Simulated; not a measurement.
## Charge state −1 of Ni_Al in Al2O3 (R-3c)

One charge state (−1) of a substitutional impurity in Al2O3 (R-3c), run in a cell of 80 host atoms with 1 Al taken out and 1 Ni put in.

Calculated with an electronic-structure code; plane-wave PAW DFT, PBEsol; relaxation and single points of a defect supercell at fixed charge in a uniform background.

## 1. The structure

The cell holds 80 atoms: 31 Al, 1 Ni and 48 O. Its edges and angles: a = 10.278 Å, b = 10.278 Å, c = 10.278 Å, α = 55.3°, β = 55.3°, γ = 55.3°. It derives from Al2O3 (space group R-3c). Nearest the centre at fractional (0.426, 0.426, 0.426): Ni2 at 0.00 Å, O49 at 1.86 Å, O20 at 1.86 Å, O26 at 1.86 Å, O47 at 1.97 Å, O25 at 1.97 Å, O18 at 1.97 Å, Al1 at 2.66 Å. The cell carries charge −1.

The host's dielectric constants go in as inputs: (3.29, 3.29, 3.26) for the electrons alone, (9.66, 9.66, 11.75) with the ions, from a response run on this crystal (DFPT, PBEsol) at that run's own cell.

The cell's shortest repeat is 9.5 Å.

## 2. Relaxing the atoms, PBEsol

Each atom starts 0.05 Å or so off its site in a random direction: a symmetric start keeps its symmetry, and would miss off-centre moves and Jahn–Teller distortions. Forces are taken at one point at (¼, ¼, ¼). The cell holds 1 electron more than the neutral one, with a uniform background that keeps it neutral on the whole.

File qm1.relax/input.yaml:

```yaml
crystal:
  lattice:
    - [4.77330533, 2.75586912, 8.67524507]
    - [-4.77330533, 2.75586912, 8.67524507]
    - [0.0, -5.51173823, 8.67524507]
  atoms:
    - { symbol: Al, position: [0.3239766, 0.3239766, 0.3239766] }
    - { symbol: Ni, position: [0.4260234, 0.4260234, 0.4260234] }
    - { symbol: Al, position: [0.0739766, 0.0739766, 0.0739766] }
    - { symbol: Al, position: [0.1760234, 0.1760234, 0.1760234] }
    - { symbol: O, position: [0.22208415, 0.02791585, 0.375] }
    - { symbol: O, position: [0.47208415, 0.125, 0.27791585] }
    - { symbol: O, position: [0.02791585, 0.375, 0.22208415] }
    - { symbol: O, position: [0.375, 0.22208415, 0.02791585] }
    - { symbol: O, position: [0.125, 0.27791585, 0.47208415] }
    - { symbol: O, position: [0.27791585, 0.47208415, 0.125] }
    - { symbol: Al, position: [0.3239766, 0.3239766, 0.8239766] }
    - { symbol: Al, position: [0.4260234, 0.4260234, 0.9260234] }
    - { symbol: Al, position: [0.0739766, 0.0739766, 0.5739766] }
    - { symbol: Al, position: [0.1760234, 0.1760234, 0.6760234] }
    - { symbol: O, position: [0.22208415, 0.02791585, 0.875] }
    - { symbol: O, position: [0.47208415, 0.125, 0.77791585] }
    - { symbol: O, position: [0.02791585, 0.375, 0.72208415] }
    - { symbol: O, position: [0.375, 0.22208415, 0.52791585] }
    - { symbol: O, position: [0.125, 0.27791585, 0.97208415] }
    - { symbol: O, position: [0.27791585, 0.47208415, 0.625] }
    - { symbol: Al, position: [0.3239766, 0.8239766, 0.3239766] }
    - { symbol: Al, position: [0.4260234, 0.9260234, 0.4260234] }
    - { symbol: Al, position: [0.0739766, 0.5739766, 0.0739766] }
    - { symbol: Al, position: [0.1760234, 0.6760234, 0.1760234] }
    - { symbol: O, position: [0.22208415, 0.52791585, 0.375] }
    - { symbol: O, position: [0.47208415, 0.625, 0.27791585] }
    - { symbol: O, position: [0.02791585, 0.875, 0.22208415] }
    - { symbol: O, position: [0.375, 0.72208415, 0.02791585] }
    - { symbol: O, position: [0.125, 0.77791585, 0.47208415] }
    - { symbol: O, position: [0.27791585, 0.97208415, 0.125] }
    - { symbol: Al, position: [0.3239766, 0.8239766, 0.8239766] }
    - { symbol: Al, position: [0.4260234, 0.9260234, 0.9260234] }
    - { symbol: Al, position: [0.0739766, 0.5739766, 0.5739766] }
    - { symbol: Al, position: [0.1760234, 0.6760234, 0.6760234] }
    - { symbol: O, position: [0.22208415, 0.52791585, 0.875] }
    - { symbol: O, position: [0.47208415, 0.625, 0.77791585] }
    - { symbol: O, position: [0.02791585, 0.875, 0.72208415] }
    - { symbol: O, position: [0.375, 0.72208415, 0.52791585] }
    - { symbol: O, position: [0.125, 0.77791585, 0.97208415] }
    - { symbol: O, position: [0.27791585, 0.97208415, 0.625] }
    - { symbol: Al, position: [0.8239766, 0.3239766, 0.3239766] }
    - { symbol: Al, position: [0.9260234, 0.4260234, 0.4260234] }
    - { symbol: Al, position: [0.5739766, 0.0739766, 0.0739766] }
    - { symbol: Al, position: [0.6760234, 0.1760234, 0.1760234] }
    - { symbol: O, position: [0.72208415, 0.02791585, 0.375] }
    - { symbol: O, position: [0.97208415, 0.125, 0.27791585] }
    - { symbol: O, position: [0.52791585, 0.375, 0.22208415] }
    - { symbol: O, position: [0.875, 0.22208415, 0.02791585] }
    - { symbol: O, position: [0.625, 0.27791585, 0.47208415] }
    - { symbol: O, position: [0.77791585, 0.47208415, 0.125] }
    - { symbol: Al, position: [0.8239766, 0.3239766, 0.8239766] }
    - { symbol: Al, position: [0.9260234, 0.4260234, 0.9260234] }
    - { symbol: Al, position: [0.5739766, 0.0739766, 0.5739766] }
    - { symbol: Al, position: [0.6760234, 0.1760234, 0.6760234] }
    - { symbol: O, position: [0.72208415, 0.02791585, 0.875] }
    - { symbol: O, position: [0.97208415, 0.125, 0.77791585] }
    - { symbol: O, position: [0.52791585, 0.375, 0.72208415] }
    - { symbol: O, position: [0.875, 0.22208415, 0.52791585] }
    - { symbol: O, position: [0.625, 0.27791585, 0.97208415] }
    - { symbol: O, position: [0.77791585, 0.47208415, 0.625] }
    - { symbol: Al, position: [0.8239766, 0.8239766, 0.3239766] }
    - { symbol: Al, position: [0.9260234, 0.9260234, 0.4260234] }
    - { symbol: Al, position: [0.5739766, 0.5739766, 0.0739766] }
    - { symbol: Al, position: [0.6760234, 0.6760234, 0.1760234] }
    - { symbol: O, position: [0.72208415, 0.52791585, 0.375] }
    - { symbol: O, position: [0.97208415, 0.625, 0.27791585] }
    - { symbol: O, position: [0.52791585, 0.875, 0.22208415] }
    - { symbol: O, position: [0.875, 0.72208415, 0.02791585] }
    - { symbol: O, position: [0.625, 0.77791585, 0.47208415] }
    - { symbol: O, position: [0.77791585, 0.97208415, 0.125] }
    - { symbol: Al, position: [0.8239766, 0.8239766, 0.8239766] }
    - { symbol: Al, position: [0.9260234, 0.9260234, 0.9260234] }
    - { symbol: Al, position: [0.5739766, 0.5739766, 0.5739766] }
    - { symbol: Al, position: [0.6760234, 0.6760234, 0.6760234] }
    - { symbol: O, position: [0.72208415, 0.52791585, 0.875] }
    - { symbol: O, position: [0.97208415, 0.625, 0.77791585] }
    - { symbol: O, position: [0.52791585, 0.875, 0.72208415] }
    - { symbol: O, position: [0.875, 0.72208415, 0.52791585] }
    - { symbol: O, position: [0.625, 0.77791585, 0.97208415] }
    - { symbol: O, position: [0.77791585, 0.97208415, 0.625] }
  host:
    repeats: [2, 2, 2]
    atoms:
      - { symbol: Al, position: [0.6479532, 0.6479532, 0.6479532] }
      - { symbol: Al, position: [0.8520468, 0.8520468, 0.8520468] }
      # ... 8 more atoms of the perfect host
total_charge: -1
basis:
  ecutwfc: 420
  xc_grid: 2
hamiltonian:
  xc: pbesol
  pseudopotentials: { kind: paw, paw: { folder: soft_1 }, xc_functional: pbe }
kpoints:
  mp_grid: { grid: [1, 1, 1], shift: [0.25, 0.25, 0.25] }
scf:
  occupations: { method: fixed }
  max_iter: 80
output:
  forces: true
  charged_corrections:
    epsilon: [3.29, 3.29, 3.26]
    static_epsilon: [9.66, 9.66, 11.75]
    defect_position: [0.426023, 0.426023, 0.426023]
relax:
  f_tol: 0.02
  max_steps: 80
  random_displacement: { amplitude: 0.05, seed: 1789 }
checkpoint:
  write: "../qm1.relax.run"
  compress: false
  write_wavefunctions: true
  write_every: 100000
```

Launch:

```
$ dft run input.yaml --threads 4 --pin off --max-ram 15073MiB --backend cpu --events-out ev --progress --plain --runs-dir out
```

Numbers of over 12 decimals in the logs are rounded to 6 here.

The program printed:

```text
[... repeated set-up lines and file paths are left out, and long positions are rounded to six places ...]
Engine: dft, aarch64-unknown-linux-gnu
Pseudopotentials: kind: paw
Pseudopotential: Al, paw, valence charge 3, recommended cutoff 420 eV (normal), soft_1/Al.paw
Pseudopotential: Ni, paw, valence charge 18, recommended cutoff 420 eV (normal), soft_1/Ni.paw
Pseudopotential: O, paw, valence charge 6, recommended cutoff 420 eV (normal), soft_1/O.paw
Functional definition: PBEsol
  exchange = pbesol_x
  correlation = pbesol_c
Crystal: 80 atoms, lattice volume = 684.717 Å³
Basis set: ecut = 420 eV, 13355 PW (Γ), exchange–correlation on 144×144×144 points (8 copies of the dense FFT grid, shifted against one another)
Bands: 280, of which v1, the nominal top of the filled ones, is band 200 counted from 1 (199 counted from 0)
Symmetry: 1 space group operations
k-points: 1
Non-local potential: Al, projectors of the file, l = 0: 2, l = 1: 2, l = 2: 1
Non-local potential: Ni, projectors of the file, l = 0: 3, l = 1: 2, l = 2: 3, l = 3: 1
Non-local potential: O, projectors of the file, l = 0: 2, l = 1: 2, l = 2: 1
PAW form: soft (Blöchl's): semilocal exchange-correlation on the pseudo side does not see the compensation charge
PAW frozen core: Al, regenerated for the run's functional, and the local potential with it (the file was generated under x = pbe(κ = 0.804, μ = 0.219515), c = pbe(β = 0.066725))
PAW frozen core: Ni, regenerated for the run's functional, and the local potential with it (the file was generated under x = pbe(κ = 0.804, μ = 0.219515), c = pbe(β = 0.066725))
PAW frozen core: O, regenerated for the run's functional, and the local potential with it (the file was generated under x = pbe(κ = 0.804, μ = 0.219515), c = pbe(β = 0.066725))
PAW one-centre angular grid: Al, 110 points (default); XC on 64 Gauss nodes
PAW one-centre angular grid: Ni, 590 points (default); XC on 64 Gauss nodes
PAW one-centre angular grid: O, 110 points (default); XC on 64 Gauss nodes
Initial density: superposition of atomic densities (chi_scale 0.1, normalization cell, long waves kept (reshape's long-wave potential 0.54 eV rms))
Initial wavefunctions: pseudopotential atomic-orbital guess
Functional: x = pbesol(κ = 0.804, μ = 0.123457), c = pbesol(β = 0.046)
SCF iter   1: F=—  HF=-49137.712726 eV  |F-HF|=—  |Δ(HF+E_count)|=         —  Δρ=1.68e-1  dr2=2.02e2  ethr=3.10e-3  ⟨swp⟩=4.0  Hψ=838  notcnv=0  defer=78
preconditioner: auto → Resta (q_TF=auto, 2.494 Å⁻¹)  ε∞=3.4  [insulator: Δε(μ)=0.069 eV  Ē_g=18.264 eV  n_scr=174 (ndim 8)  ℏωp=28.1 eV  f_vac=0.000  ε∞_Penn≈3.4]
SCF iter   2: F=—  HF=-49114.640375 eV  |F-HF|=—  |Δ(HF+E_count)|=    2.31e1  Δρ=2.42e-1  dr2=3.29e2  ethr=3.10e-3  ⟨swp⟩=8.0  Hψ=1027  notcnv=0  defer=75
SCF iter   3: F=—  HF=-49097.061061 eV  |F-HF|=—  |Δ(HF+E_count)|=    1.76e1  Δρ=6.28e-2  dr2=2.78e1  ethr=3.10e-3  ⟨swp⟩=4.0  Hψ=693  notcnv=0  defer=78
SCF iter   4: F=—  HF=-49093.297720 eV  |F-HF|=—  |Δ(HF+E_count)|=    3.76e0  Δρ=4.03e-2  dr2=7.17e0  ethr=3.10e-3  ⟨swp⟩=2.0  Hψ=294  notcnv=0  defer=78
SCF iter   5: F=—  HF=-49092.308210 eV  |F-HF|=—  |Δ(HF+E_count)|=   9.90e-1  Δρ=3.22e-2  dr2=2.56e0  ethr=1.79e-3  ⟨swp⟩=3.0  Hψ=299  notcnv=0  defer=76
SCF iter   6: F=—  HF=-49091.724577 eV  |F-HF|=—  |Δ(HF+E_count)|=   5.84e-1  Δρ=2.37e-2  dr2=1.07e0  ethr=6.39e-4  ⟨swp⟩=3.0  Hψ=489  notcnv=0  defer=78
SCF iter   7: F=—  HF=-49092.463282 eV  |F-HF|=—  |Δ(HF+E_count)|=   7.39e-1  Δρ=3.53e-2  dr2=2.12e0  ethr=2.68e-4  ⟨swp⟩=3.0  Hψ=491  notcnv=0  defer=78
SCF iter   8: F=—  HF=-49092.115299 eV  |F-HF|=—  |Δ(HF+E_count)|=   3.48e-1  Δρ=3.16e-2  dr2=1.69e0  ethr=2.68e-4  ⟨swp⟩=2.0  Hψ=207  notcnv=0  defer=77
SCF iter   9: F=—  HF=-49091.990669 eV  |F-HF|=—  |Δ(HF+E_count)|=   1.25e-1  Δρ=2.67e-2  dr2=1.12e0  ethr=2.68e-4  ⟨swp⟩=2.0  Hψ=490  notcnv=0  defer=78
SCF iter  10: F=—  HF=-49091.893330 eV  |F-HF|=—  |Δ(HF+E_count)|=   9.73e-2  Δρ=2.49e-2  dr2=1.00e0  ethr=2.68e-4  ⟨swp⟩=2.0  Hψ=207  notcnv=0  defer=75
SCF iter  11: F=—  HF=-49091.703940 eV  |F-HF|=—  |Δ(HF+E_count)|=   1.89e-1  Δρ=2.14e-2  dr2=7.99e-1  ethr=2.50e-4  ⟨swp⟩=2.0  Hψ=211  notcnv=0  defer=78
SCF iter  12: F=—  HF=-49091.767600 eV  |F-HF|=—  |Δ(HF+E_count)|=   6.37e-2  Δρ=2.77e-2  dr2=1.21e0  ethr=2.00e-4  ⟨swp⟩=2.0  Hψ=289  notcnv=0  defer=77
SCF iter  13: F=—  HF=-49091.732487 eV  |F-HF|=—  |Δ(HF+E_count)|=   3.51e-2  Δρ=2.57e-2  dr2=1.08e0  ethr=2.00e-4  ⟨swp⟩=2.0  Hψ=207  notcnv=0  defer=74
SCF iter  14: F=—  HF=-49091.698041 eV  |F-HF|=—  |Δ(HF+E_count)|=   3.44e-2  Δρ=2.18e-2  dr2=7.87e-1  ethr=2.00e-4  ⟨swp⟩=1.0  Hψ=206  notcnv=0  defer=77
SCF iter  15: F=—  HF=-49091.739318 eV  |F-HF|=—  |Δ(HF+E_count)|=   4.13e-2  Δρ=2.53e-2  dr2=1.04e0  ethr=1.97e-4  ⟨swp⟩=1.0  Hψ=206  notcnv=0  defer=74
SCF iter  16: F=—  HF=-49091.702319 eV  |F-HF|=—  |Δ(HF+E_count)|=   3.70e-2  Δρ=2.05e-2  dr2=6.99e-1  ethr=1.97e-4  ⟨swp⟩=2.0  Hψ=207  notcnv=0  defer=76
SCF iter  17: F=—  HF=-49091.695058 eV  |F-HF|=—  |Δ(HF+E_count)|=   7.26e-3  Δρ=1.91e-2  dr2=6.09e-1  ethr=1.75e-4  ⟨swp⟩=1.0  Hψ=206  notcnv=0  defer=74
SCF iter  18: F=—  HF=-49091.692534 eV  |F-HF|=—  |Δ(HF+E_count)|=   2.52e-3  Δρ=1.67e-2  dr2=4.48e-1  ethr=1.52e-4  ⟨swp⟩=1.0  Hψ=206  notcnv=0  defer=75
SCF iter  19: F=—  HF=-49091.688283 eV  |F-HF|=—  |Δ(HF+E_count)|=   4.25e-3  Δρ=3.20e-3  dr2=1.65e-2  ethr=1.12e-4  ⟨swp⟩=1.0  Hψ=206  notcnv=0  defer=74
SCF iter  20: F=—  HF=-49091.688373 eV  |F-HF|=—  |Δ(HF+E_count)|=   8.98e-5  Δρ=4.80e-3  dr2=3.85e-2  ethr=4.13e-6  ⟨swp⟩=1.0  Hψ=206  notcnv=0  defer=77
SCF iter  21: F=—  HF=-49091.688299 eV  |F-HF|=—  |Δ(HF+E_count)|=   7.37e-5  Δρ=3.51e-3  dr2=2.01e-2  ethr=4.13e-6  ⟨swp⟩=1.0  Hψ=206  notcnv=0  defer=76
SCF iter  22: F=—  HF=-49091.688227 eV  |F-HF|=—  |Δ(HF+E_count)|=   7.20e-5  Δρ=2.12e-3  dr2=7.38e-3  ethr=4.13e-6  ⟨swp⟩=1.0  Hψ=206  notcnv=0  defer=77
SCF iter  23: F=—  HF=-49091.688743 eV  |F-HF|=—  |Δ(HF+E_count)|=   5.16e-4  Δρ=7.47e-4  dr2=8.89e-4  ethr=1.84e-6  ⟨swp⟩=1.0  Hψ=206  notcnv=0  defer=74
SCF iter  24: F=—  HF=-49091.688743 eV  |F-HF|=—  |Δ(HF+E_count)|=   5.95e-7  Δρ=6.82e-4  dr2=7.80e-4  ethr=2.22e-7  ⟨swp⟩=1.0  Hψ=206  notcnv=0  defer=74
SCF iter  25: F=—  HF=-49091.688740 eV  |F-HF|=—  |Δ(HF+E_count)|=   2.95e-6  Δρ=2.77e-4  dr2=1.25e-4  ethr=1.95e-7  ⟨swp⟩=1.0  Hψ=206  notcnv=0  defer=74
SCF iter  26: F=—  HF=-49091.688739 eV  |F-HF|=—  |Δ(HF+E_count)|=   5.38e-7  Δρ=8.23e-5  dr2=1.15e-5  ethr=3.12e-8  ⟨swp⟩=1.0  Hψ=206  notcnv=0  defer=74
[...]
relax step   3: F+E_penalty+E_count = -49094.07275950 eV  Δ(F+E_penalty+E_count) = -6.727e-1 eV  max|allowed force component| = 1.649e0 eV/Å  Δτ_max = 0.2000 Å  (21 SCF iters, dr2 threshold 1.00e-4 eV, accepted)
relax step   4: F+E_penalty+E_count = -49094.37658729 eV  Δ(F+E_penalty+E_count) = -3.038e-1 eV  max|allowed force component| = 1.645e-1 eV/Å  Δτ_max = 0.2000 Å  (23 SCF iters, dr2 threshold 1.00e-4 eV, accepted)
relax step   5: F+E_penalty+E_count = -49094.38251422 eV  Δ(F+E_penalty+E_count) = -5.927e-3 eV  max|allowed force component| = 7.996e-2 eV/Å  Δτ_max = 0.0120 Å  (23 SCF iters, dr2 threshold 1.69e-6 eV, accepted)
SCF iter   1: F=—  HF=-49094.383318 eV  |F-HF|=—  |Δ(HF+E_count)|=         —  Δρ=2.54e-3  dr2=1.13e-2  ethr=3.51e-5  ⟨swp⟩=4.0  Hψ=350  notcnv=0  defer=78
SCF iter   2: F=—  HF=-49094.473378 eV  |F-HF|=—  |Δ(HF+E_count)|=   9.01e-2  Δρ=2.51e-2  dr2=1.05e0  ethr=2.84e-6  ⟨swp⟩=2.0  Hψ=490  notcnv=0  defer=78
SCF iter   3: F=—  HF=-49094.385057 eV  |F-HF|=—  |Δ(HF+E_count)|=   8.83e-2  Δρ=1.41e-2  dr2=3.33e-1  ethr=2.84e-6  ⟨swp⟩=2.0  Hψ=406  notcnv=0  defer=77
SCF iter   4: F=—  HF=-49094.431557 eV  |F-HF|=—  |Δ(HF+E_count)|=   4.65e-2  Δρ=2.44e-2  dr2=9.89e-1  ethr=2.84e-6  ⟨swp⟩=2.0  Hψ=405  notcnv=0  defer=76  recentre
SCF iter   5: F=—  HF=-49094.436765 eV  |F-HF|=—  |Δ(HF+E_count)|=   5.21e-3  Δρ=2.45e-2  dr2=9.97e-1  ethr=2.84e-6  ⟨swp⟩=2.0  Hψ=209  notcnv=0  defer=76
SCF iter   6: F=—  HF=-49094.389511 eV  |F-HF|=—  |Δ(HF+E_count)|=   4.73e-2  Δρ=1.98e-2  dr2=6.50e-1  ethr=2.84e-6  ⟨swp⟩=2.0  Hψ=405  notcnv=0  defer=76
SCF iter   7: F=—  HF=-49094.385362 eV  |F-HF|=—  |Δ(HF+E_count)|=   4.15e-3  Δρ=1.48e-2  dr2=3.63e-1  ethr=2.84e-6  ⟨swp⟩=2.0  Hψ=205  notcnv=0  defer=76
SCF iter   8: F=—  HF=-49094.383820 eV  |F-HF|=—  |Δ(HF+E_count)|=   1.54e-3  Δρ=9.56e-3  dr2=1.52e-1  ethr=2.84e-6  ⟨swp⟩=2.0  Hψ=205  notcnv=0  defer=76
SCF iter   9: F=—  HF=-49094.383597 eV  |F-HF|=—  |Δ(HF+E_count)|=   2.24e-4  Δρ=8.28e-3  dr2=1.14e-1  ethr=2.84e-6  ⟨swp⟩=1.0  Hψ=204  notcnv=0  defer=76
SCF iter  10: F=—  HF=-49094.383042 eV  |F-HF|=—  |Δ(HF+E_count)|=   5.54e-4  Δρ=9.84e-4  dr2=1.63e-3  ethr=2.84e-6  ⟨swp⟩=1.0  Hψ=204  notcnv=0  defer=76
SCF iter  11: F=—  HF=-49094.383231 eV  |F-HF|=—  |Δ(HF+E_count)|=   1.89e-4  Δρ=5.70e-3  dr2=5.41e-2  ethr=4.07e-7  ⟨swp⟩=1.0  Hψ=204  notcnv=0  defer=76  recentre
SCF iter  12: F=—  HF=-49094.382951 eV  |F-HF|=—  |Δ(HF+E_count)|=   2.80e-4  Δρ=2.36e-4  dr2=1.06e-4  ethr=4.07e-7  ⟨swp⟩=1.0  Hψ=204  notcnv=0  defer=76
SCF iter  13: F=—  HF=-49094.383187 eV  |F-HF|=—  |Δ(HF+E_count)|=   2.36e-4  Δρ=5.21e-3  dr2=4.53e-2  ethr=2.66e-8  ⟨swp⟩=1.0  Hψ=204  notcnv=0  defer=76
SCF iter  14: F=—  HF=-49094.383012 eV  |F-HF|=—  |Δ(HF+E_count)|=   1.76e-4  Δρ=1.81e-3  dr2=5.46e-3  ethr=2.66e-8  ⟨swp⟩=1.0  Hψ=204  notcnv=0  defer=76
SCF iter  15: F=—  HF=-49094.382982 eV  |F-HF|=—  |Δ(HF+E_count)|=   2.96e-5  Δρ=1.40e-4  dr2=3.28e-5  ethr=2.66e-8  ⟨swp⟩=1.0  Hψ=204  notcnv=0  defer=76
SCF iter  16: F=—  HF=-49094.383459 eV  |F-HF|=—  |Δ(HF+E_count)|=   4.77e-4  Δρ=4.42e-5  dr2=3.23e-6  ethr=8.19e-9  ⟨swp⟩=1.0  Hψ=204  notcnv=0  defer=76
SCF iter  17: F=—  HF=-49094.383459 eV  |F-HF|=—  |Δ(HF+E_count)|=   9.95e-9  Δρ=3.61e-5  dr2=2.19e-6  ethr=8.06e-10  ⟨swp⟩=1.0  Hψ=204  notcnv=0  defer=76
SCF iter  18: F=—  HF=-49094.383459 eV  |F-HF|=—  |Δ(HF+E_count)|=   2.91e-9  Δρ=1.98e-5  dr2=6.67e-7  ethr=5.48e-10  ⟨swp⟩=1.0  Hψ=204  notcnv=0  defer=76
SCF iter  19: F=-49094.383459 eV  HF=-49094.383459 eV  |F-HF|=2.45e-9  |Δ(HF+E_count)|=  8.44e-10  Δρ=1.26e-6  dr2=4.50e-9  ethr=2.50e-11  ⟨swp⟩=2.0  Hψ=688  notcnv=0
SCF 6 converged in 19 iterations: F = -49094.383459 eV  dr2 = 4.50e-9
relax step   6: F+E_penalty+E_count = -49094.38345932 eV  Δ(F+E_penalty+E_count) = -9.451e-4 eV  max|allowed force component| = 2.897e-3 eV/Å  Δτ_max = 0.0047 Å  (19 SCF iters, accepted)
NSCF: frozen V_eff on 1 k-points
the band table was solved once a step of the walk had ended and its energy, with any forces and stress, was formed, with the checks that follow a solve (1405 applications of the Hamiltonian). They found nothing against the state; [...]
SCF converged after 19 iterations
Free energy (F): -49094.383459 eV
Harris-Foulkes:  -49094.383459 eV  (|F-HF|=2.45e-9)
Internal energy: -49094.383459 eV  (E = F + TS)
E sigma→0 (E₀):  -49094.383459 eV
Fermi energy:    10.903211 eV
--- Per-component energies (eV) ---
  E_band       = 68.207600
  E_kinetic    = 9418.601702
  E_local      = -20803.744147  (includes V_loc(G=0)·N_el)
  E_nonlocal   = 2713.507539
  E_hartree    = 8551.853967
  E_xc         = -4760.883831
  E_vxc        = -5538.218961  (∫ρ·V_xc dr)
  E_paw        = -23349.296726  (= ΣΔE_a)
  E_vpaw       = -2825.685151  (= ΣTr[D̂ρ^β])
  E_aug_tail   = 0.038975  (compensation charges beyond the density's cutoff)
  E_ewald      = -20866.945360
  E_core_change = 2.484420  (= ΣΔE_core)
  E_smearing   = -0.000000  (= −TS)
  E_closure    = -0.000000  (closes the sum)
  E_deformation_potential = -18.628271  (in the stress; not in F)
  Σ components = -49094.383459   (vs F -49094.383459, Δ=0.00e0)
--- Forces (eV/Å), atoms counted from 1 ---
  atom   1  Al    -0.00031005    -0.00026546     0.00279232
  atom   2  Ni     0.00058406    -0.00000207    -0.00049858
  [... 15 atoms left out ...]
  atom  18  O     -0.00049824    -0.00165629    -0.00025475
  [... 1 atom left out ...]
  atom  20  O      0.00282508     0.00140212    -0.00156867
  [... 4 atoms left out ...]
  atom  25  O     -0.00194894     0.00094571    -0.00105689
  atom  26  O     -0.00143483    -0.00289729    -0.00123104
  [... 20 atoms left out ...]
  atom  47  O      0.00140365    -0.00017979     0.00076837
  [... 1 atom left out ...]
  atom  49  O     -0.00133853     0.00214304    -0.00053558
  [... 3 atoms left out ...]
  atom  53  Al    -0.00042763     0.00034275     0.00048705
  [... 9 atoms left out ...]
  atom  63  Al    -0.00015508    -0.00033188     0.00047024
  [... 17 atoms left out ...]
  max |Σ_I F_I| component: 1.55e-5 eV/Å
--- Charged-cell corrections in eV (Makov–Payne, q = -1.000 e, ε = [9.660, 9.660, 11.750]) ---
  F (periodic)     = -49094.383459  (uncorrected; the corrections below are reported, never added to it)
  E_corr1          = +0.228800  (monopole, q²α_M/2ε̄L, of the cell on which ε is isotropic)
  F Makov-Payne    = -49094.154660  (F + E_corr1; no measured alignment; for a localised charge, not one spread in a band: unchecked)
  no potential alignment in this run, which stands beside a crystal: run the host's input off dft write-host-input, and read the two finished runs by dft place-levels (neither reads a slab, a wire or a sheet, whose cell leaves a vacuum)
--- Band table (eV) ---
  k-point 0: bands = ["-92.1727", "-52.7722", "-52.7714", "-52.7158", [... 272 left out ...] "20.5222", "20.7410", "20.7592", "20.7902"]
--- Relaxed structure (6 steps of the walk, 6 accepted, 0 SCFs on fresh bases) ---
  F+E_penalty+E_count = -49094.38345932 eV   max|allowed force component| = 2.897e-3 eV/Å
  atoms:
    - { symbol: Al, position: [0.327139, 0.327244, 0.325525] }
    - { symbol: Ni, position: [0.427450, 0.427582, 0.425861] }
    [... 15 atoms left out ...]
    - { symbol: O, position: [0.374698, 0.213290, 0.529681] }
    [... 1 atom left out ...]
    - { symbol: O, position: [0.267438, 0.476045, 0.636100] }
    [... 4 atoms left out ...]
    - { symbol: O, position: [0.213193, 0.531401, 0.373096] }
    - { symbol: O, position: [0.475934, 0.637793, 0.265851] }
    [... 20 atoms left out ...]
    - { symbol: O, position: [0.531286, 0.374811, 0.211550] }
    [... 1 atom left out ...]
    - { symbol: O, position: [0.637664, 0.267582, 0.474326] }
    [... 3 atoms left out ...]
    - { symbol: Al, position: [0.573200, 0.079814, 0.570855] }
    [... 9 atoms left out ...]
    - { symbol: Al, position: [0.572456, 0.573313, 0.078097] }
    [... 17 atoms left out ...]
```

Run time: 2 min. Hardware: 4 threads of Arm Neoverse V1, shared host; peak memory 1.4 GiB.

(Continued in part 2 of 2.)

[Logs are printed without paths, hosts, clocks, repeated set-up lines and the standing remarks that a program may print on its own settings, such as how far it seeks lower states.]

[Hosts, paths, dates, database ids (printed as entryN), source tags and the programs' standing remarks are cut or masked in the printed files.]

[A defect's name tells the site on which it was built; relaxed atoms can leave that site.]

[For some hosts the program warned that the k-mesh of the response run may be too coarse for force constants and the static dielectric constant; such warnings are not shown here.]
